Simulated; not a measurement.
```json
{"subject": "Magnetic state of ZrNi from several starts", "lattice_ang": [[1.634, -4.9685, 0.0], [1.634, 4.9685, 0.0], [0.0, 0.0, 4.101]], "atoms": [["Zr", 0.6391, 0.3609, 0.25], ["Zr", 0.3609, 0.6391, 0.75], ["Ni", 0.9183, 0.0817, 0.25], ["Ni", 0.0817, 0.9183, 0.75]], "method": "LDA; plane-wave spin-polarised DFT, collinear, default PAW files, self-consistent single point (and 1 further level or step)", "program": "unnamed code", "settings_of_one_run": "cutoff 420 eV, 14×14×12 k-mesh, Fermi-Dirac occupations, smearing width 0.05 eV, search for lower states off, start orbitals atoms", "cost": "2 runs, 5.2 min in all on 2 threads of Arm Neoverse V1, shared host (the runs of this entry)", "notes": "The program’s warnings: seeded moment not kept. Functional: LDA. The cell is a database entry; whether it is the phase that this substance takes at low temperature was not checked, so the results belong to this structure alone. The program’s own search for lower states was off in the run that this rests on.", "results": {"lowest_state_found": "non-magnetic", "starts_that_kept_a_moment": "0 of 2"}}
```

[Logs and program files are shortened in this print: banners, set-up blocks, solver, clock and traceback lines can be left out without a mark of their own.]

[Logs are printed without paths, hosts, clocks, repeated set-up lines and the standing remarks that a program may print on its own settings, such as how far it seeks lower states.]

[Hosts, paths, dates, database ids (printed as entryN), source tags and the programs' standing remarks are cut or masked in the printed files.]

[Where a cell is said to come from a database of computed structures, the database is the Materials Project.]
